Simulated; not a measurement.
# AlCu (Pm-3m): relaxing the cell for a phonon run

Aim: bring AlCu (Pm-3m) to small forces and stress, as phonons need.

Main program and level: unnamed code; DFT PBEsol, scalar-relativistic, plane waves, PAW.

This is a report of a sequence of runs, with most program output left out.

## 1. Starting point

The structure is cubic, space group Pm-3m (No. 221). Conventional cell: a = 2.998 Å, b = 2.998 Å, c = 2.998 Å, α = 90.00°, β = 90.00°, γ = 90.00°. Nearest to Al lie 8 Cu at 2.60 Å. Cu has 8 Al at 2.60 Å nearest. Farther neighbours are not listed.

## 2. A coarse first look

First a cheap look: the gap decides the mesh and the occupations, the pressure tells how far the cell has to move.

Input file input.yaml:

```yaml
crystal:
  lattice:
    - [2.997509, 0.0, 0.0]
    - [0.0, 2.997509, 0.0]
    - [0.0, 0.0, 2.997509]
  atoms:
    - { symbol: Al, position: [0.0, 0.0, 0.0] }
    - { symbol: Cu, position: [0.5, 0.5, 0.5] }
kpoints:
  mp_grid: { grid: [6, 6, 6] }
hamiltonian:
  xc: pbesol
scf:
  occupations: { method: gaussian, width: 0.1 }
output:
  forces: true
  stress: true
  eigenvalues: true
```

On the command line:

```bash
$ dft run input.yaml --threads 4 --pin off --max-ram 7168MiB --backend cpu --events-out ev --progress --plain --runs-dir out
```

Wall time 0.33 s (4 threads of Intel Xeon 6975P-C (Granite Rapids), shared host); peak memory 0.33 GiB; 0.65 s of CPU time.

Numbers from this step:

* pressure: -4.085 GPa
* volume per atom: 13.47 Å³
* gap on the k-mesh: 0 eV

The coarse mesh shows no gap and a pressure of -4.1 GPa.

## 3. Bringing the structure to rest

The cell and atoms are relaxed, since residual forces and stress would shift the frequencies.

input.yaml, the sections that differ from step 2:

```yaml
kpoints:
  mp_grid: { grid: [12, 12, 12] }
relax:
  adjacent_minimum: "off"
  f_tol: 0.005
  max_steps: 80
  cell: { stress_tol: 0.05 }
# crystal, hamiltonian, scf, output: as in step 2
```

Elapsed: 3.2 s, on 4 threads; peak memory 0.4 GiB; 9.3 s of CPU time.

Step by step:

| step | energy less that of the first step (eV) | largest force component (eV/Å) | pressure (GPa) | volume (Å³) |
| --- | --- | --- | --- | --- |
| 1 | 0.0000 | 0.0000 | -4.88 | 26.93 |
| 2 | -0.0165 | 0.0000 | -1.58 | 26.14 |
| 3 | -0.0183 | 0.0000 | 0.14 | 25.78 |
| 4 | -0.0183 | 0.0000 | 0.00 | 25.81 |
| 5* | -0.0179 | 0.0000 | 0.00 | 25.81 |

Relaxation steps marked * repeat the geometry before them on a plane-wave basis chosen anew for their cell, so energy and pressure can jump there.

Forces are held to the 48 operations that the run works with; a distortion that breaks them can't arise in this run.

| conventional cell, symmetrised | before | after | change |
| --- | --- | --- | --- |
| a (Å) | 2.998 | 2.955 | -1.4 % |
| b (Å) | 2.998 | 2.955 | -1.4 % |
| c (Å) | 2.998 | 2.955 | -1.4 % |
| volume (Å³/atom) | 13.47 | 12.90 | -4.2 % |

The relaxed structure:

```xyz
2
Lattice="2.9552 0.0000 0.0000 0.0000 2.9552 0.0000 0.0000 0.0000 2.9552" Properties=species:S:1:pos:R:3 pbc="T T T"
Al    0.0000    0.0000    0.0000
Cu    1.4776    1.4776    1.4776
```

This step gave:

* pressure: -0.002811 GPa
* volume per atom: 12.90 Å³

In this step the volume went from 13.47 to 12.90 Å³/atom.

## 4. Tight relaxation

Phonons need a cell at rest on their own settings, so the relaxation is repeated with tight tolerances on forces and stress on the k mesh and occupations of the first response run.

Input file input.yaml:

```yaml
crystal:
  lattice:
    - [2.9552029771, 0.0, 0.0]
    - [0.0, 2.9552029771, 0.0]
    - [0.0, 0.0, 2.9552029771]
  atoms:
    - { symbol: Al, position: [0.0, 0.0, 0.0] }
    - { symbol: Cu, position: [0.5, 0.5, 0.5] }
kpoints:
  mp_grid: { grid: [12, 12, 12] }
hamiltonian:
  xc: pbesol
scf:
  occupations: { method: methfessel_paxton, width: 0.15 }
output:
  forces: true
  stress: true
  eigenvalues: true
  write_density: true
  write_potential: true
  elf: true
  volumetric_format: npy
relax:
  adjacent_minimum: "off"
  f_tol: 0.001
  max_steps: 60
  cell: { stress_tol: 0.01 }
```

Wall time 2.2 s (4 threads); peak memory 0.4 GiB.

Little changed from the start: no atom moved by 0.005 Å and no cell edge by 0.1 %.

Numbers from this step:

```
pressure : -0.007134 GPa
```

ELF in the ac plane at fractional y = 0.000, with atoms of Al within 0.2 Å of it. It is the smooth field of the valence electrons, not physical close to the nuclei.

Ten even steps from '0' (0.01) to '9' (0.52):
```
210169999996101
000489999998400
114799988999741
568999877899986
999998766789999
999987666678999
999876655667899
999876655667899
999987666678999
999998766789999
568999877899986
114799988999741
000489999998400
210169999996101
320159999995102
```
Columns run along a (3.0 Å), rows up along c (3.0 Å). Atoms in or near the plane, at fractional coordinates: Al at (0.00, 0.00).

Electrostatic potential energy in the ac plane at fractional y = 0.000, with atoms of Al within 0.2 Å of it. With pseudopotentials it is smooth inside the atoms' cores, unlike the true potential.

Values in eV, 15 rows by 15 columns:
```
 8  6  0 -6 -3  5 11 13 13 11  5 -3 -6  0  6
 2  0 -4 -6  0  7 11 13 13 11  7  0 -6 -4  0
-5 -6 -6 -2  5 10 12 14 14 12 10  5 -2 -6 -6
-4 -3  0  5  9 12 13 14 14 13 12  9  5  0 -3
 5  5  7 10 12 13 14 14 14 14 13 12 10  7  5
10 11 11 12 13 14 14 15 15 14 14 13 12 11 11
12 13 13 14 14 14 15 15 15 15 14 14 14 13 13
12 13 13 14 14 14 15 15 15 15 14 14 14 13 13
10 11 11 12 13 14 14 15 15 14 14 13 12 11 11
 5  5  7 10 12 13 14 14 14 14 13 12 10  7  5
-4 -3  0  5  9 12 13 14 14 13 12  9  5  0 -3
-5 -6 -6 -2  5 10 12 14 14 12 10  5 -2 -6 -6
 2  0 -4 -6  0  7 11 13 13 11  7  0 -6 -4  0
 8  6  0 -6 -3  5 11 13 13 11  5 -3 -6  0  6
 9  8  2 -5 -4  5 10 12 12 10  5 -4 -5  2  8
```
Columns run along a (3.0 Å; values clipped at the 3rd and 97th percentile), rows up along c (3.0 Å). Atoms in or near the plane, at fractional coordinates: Al at (0.00, 0.00).

Valence density in the ac plane at fractional y = 0.000, with atoms of Al within 0.2 Å of it. It is the smooth field of the valence electrons, not physical close to the nuclei.

Values in e/Å³, 15 rows by 15 columns:
```
0.06 0.06 0.08 0.13 0.19 0.21 0.21 0.20 0.20 0.21 0.21 0.19 0.13 0.08 0.06
0.07 0.08 0.11 0.17 0.21 0.22 0.21 0.20 0.20 0.21 0.22 0.21 0.17 0.11 0.08
0.12 0.13 0.17 0.20 0.22 0.22 0.21 0.20 0.20 0.21 0.22 0.22 0.20 0.17 0.13
0.18 0.19 0.21 0.22 0.22 0.22 0.21 0.20 0.20 0.21 0.22 0.22 0.22 0.21 0.19
0.21 0.21 0.22 0.22 0.22 0.21 0.21 0.20 0.20 0.21 0.21 0.22 0.22 0.22 0.21
0.21 0.21 0.21 0.21 0.21 0.21 0.20 0.20 0.20 0.20 0.21 0.21 0.21 0.21 0.21
0.20 0.20 0.20 0.20 0.20 0.20 0.20 0.17 0.17 0.20 0.20 0.20 0.20 0.20 0.20
0.20 0.20 0.20 0.20 0.20 0.20 0.20 0.17 0.17 0.20 0.20 0.20 0.20 0.20 0.20
0.21 0.21 0.21 0.21 0.21 0.21 0.20 0.20 0.20 0.20 0.21 0.21 0.21 0.21 0.21
0.21 0.21 0.22 0.22 0.22 0.21 0.21 0.20 0.20 0.21 0.21 0.22 0.22 0.22 0.21
0.18 0.19 0.21 0.22 0.22 0.22 0.21 0.20 0.20 0.21 0.22 0.22 0.22 0.21 0.19
0.12 0.13 0.17 0.20 0.22 0.22 0.21 0.20 0.20 0.21 0.22 0.22 0.20 0.17 0.13
0.07 0.08 0.11 0.17 0.21 0.22 0.21 0.20 0.20 0.21 0.22 0.21 0.17 0.11 0.08
0.06 0.06 0.08 0.13 0.19 0.21 0.21 0.20 0.20 0.21 0.21 0.19 0.13 0.08 0.06
0.06 0.06 0.07 0.12 0.18 0.21 0.21 0.20 0.20 0.21 0.21 0.18 0.12 0.07 0.06
```
Columns run along a (3.0 Å), rows up along c (3.0 Å). Atoms in or near the plane, at fractional coordinates: Al at (0.00, 0.00).

The forces vanish by symmetry and the pressure is -0.007 GPa, within the tolerances set. The cell now holds 12.90 Å³/atom.

## 5. Summary of results

| Item | Value |
| --- | --- |
| space group after relaxation (within 0.01 Å) | Pm-3m |
| lattice constant a | 2.955 Å |
| lattice constant b | 2.955 Å |
| lattice constant c | 2.955 Å |
| volume per atom | 12.9 Å³ |

What this shows: The forces vanish by symmetry and the pressure is -0.007 GPa, within the tolerances set. The cell now holds 12.90 Å³/atom. The relaxation keeps the symmetry of its start, so it says nothing on stability against lower symmetry.

[Logs are printed without paths, hosts, clocks, repeated set-up lines and the standing remarks that a program may print on its own settings, such as how far it seeks lower states.]

[Hosts, paths, dates, database ids (printed as entryN), source tags and the programs' standing remarks are cut or masked in the printed files.]
